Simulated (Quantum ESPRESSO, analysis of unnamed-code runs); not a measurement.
### Vibrations at O_P in AlP (F-43m) from displaced atoms (Quantum ESPRESSO)

The cell holds 54 atoms: 27 Al, 26 P and 1 O. Its edges and angles: a = 11.682 Å, b = 11.682 Å, c = 11.682 Å, α = 60.0°, β = 60.0°, γ = 60.0°. It derives from AlP. Nearest the centre at fractional (0.417, 0.417, 0.417): O28 at 0.62 Å, Al33 at 2.09 Å, Al29 at 2.09 Å, Al27 at 2.10 Å, Al45 at 2.65 Å, P34 at 3.77 Å, P30 at 3.78 Å, P32 at 3.78 Å.

- method: Quantum ESPRESSO plane-wave DFT, PBE, JTH 2.0 PBE potentials; relaxation of all atoms of a defect supercell at fixed charge in a uniform background (and 2 further levels or steps)
- program: Quantum ESPRESSO 7.5 and analysis of the unnamed code runs 0.2.0
- settings of one run: cutoff 489.805 eV, 117 bands, potential files P: P.GGA_PBE-JTH.UPF, Al: Al.GGA_PBE-JTH.UPF, O: O.GGA_PBE-JTH.UPF, valence P: 5.0, Al: 3.0, O: 6.0 e, potential kinds P: paw, Al: paw, O: paw
- cost: 25 runs, 46 min in all on 4 MPI ranks of Arm Neoverse V2, shared host (the runs of this entry)
- notes: The program’s warnings: negative rho. Limits: harmonic modes at zero temperature, one cell at the zone centre, and PBE’s own bond lengths, which move frequencies by a few per cent; hydrogen in a bridge or a short hydrogen bond is strongly anharmonic, and modes on the outer displaced atoms depend on the cut.
- atoms displaced: 4
- highest modes: 427, 424, 381, 346 cm⁻¹
- highest mode lies on: O28, share 0.73

The highest mode lies at 427 cm⁻¹, with a share of 0.73 on O28. In the relaxed cell the nearest neighbours of O28 are Al27 at 1.94 Å, Al29 at 1.94 Å and Al33 at 1.94 Å.

[Hosts, paths, dates, database ids (printed as entryN), source tags and the programs' standing remarks are cut or masked in the printed files.]
